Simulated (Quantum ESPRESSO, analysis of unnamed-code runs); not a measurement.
**Migration in Al2O3 (R-3c): V_O hop (2.6 Å), charge +2 (Quantum ESPRESSO)**

The cell holds 79 atoms: 32 Al and 47 O. Cell: a = 10.279 Å, b = 10.279 Å, c = 10.279 Å, α = 55.4°, β = 55.4°, γ = 55.4°. It derives from Al2O3 (space group R-3c). Nearest the centre at fractional (0.750, 0.250, 0.500): O57 at 1.25 Å, Al41 at 1.54 Å, Al53 at 1.60 Å, O64 at 2.19 Å, O79 at 2.23 Å, O46 at 2.39 Å, O56 at 2.47 Å, Al52 at 2.83 Å. The cell carries charge +2.

* method: Quantum ESPRESSO plane-wave DFT, PBEsol, GBRV 1.5 PBEsol potentials; relaxation of all atoms of a defect supercell at fixed charge in a uniform background (and 1 further level or step)
* program: Quantum ESPRESSO 7.5
* settings of one run: cutoff 489.805 eV, 192 bands, potential files Al: al_pbesol_v1.uspp.F.UPF, O: o_pbesol_v1.2.uspp.F.UPF, valence Al: 3.0, O: 6.0 e, potential kinds Al: us, O: us, k points zone centre
* cost: 3 runs, 28 min in all on 4 MPI ranks of Arm Neoverse V1, shared host (the runs of this entry)
* notes: The cell carries charge +2 in a uniform background. The program’s warnings: negative rho. Limits: sampling at the zone centre alone can move energies of charged and open-shell states by tenths of an eV or more in cells of this size. The cutoff of 36 Ry is under the 40 Ry advised for these potentials.
* barrier forward: 1.93 eV
* barrier backward: 1.93 eV
* end less start: 0.00 eV
* hop length: 2.51 Å
* band iterations, as the log counts them: 12

The top of the band lies 1.93 eV above the start and 1.93 eV above the end, which are alike in energy and neighbours. With an assumed prefactor of 1e13 per second it gives one hop a second along this one path at about 750 K; whether such hops link up through the crystal wasn't checked.

[Hosts, paths, dates, database ids (printed as entryN), source tags and the programs' standing remarks are cut or masked in the printed files.]
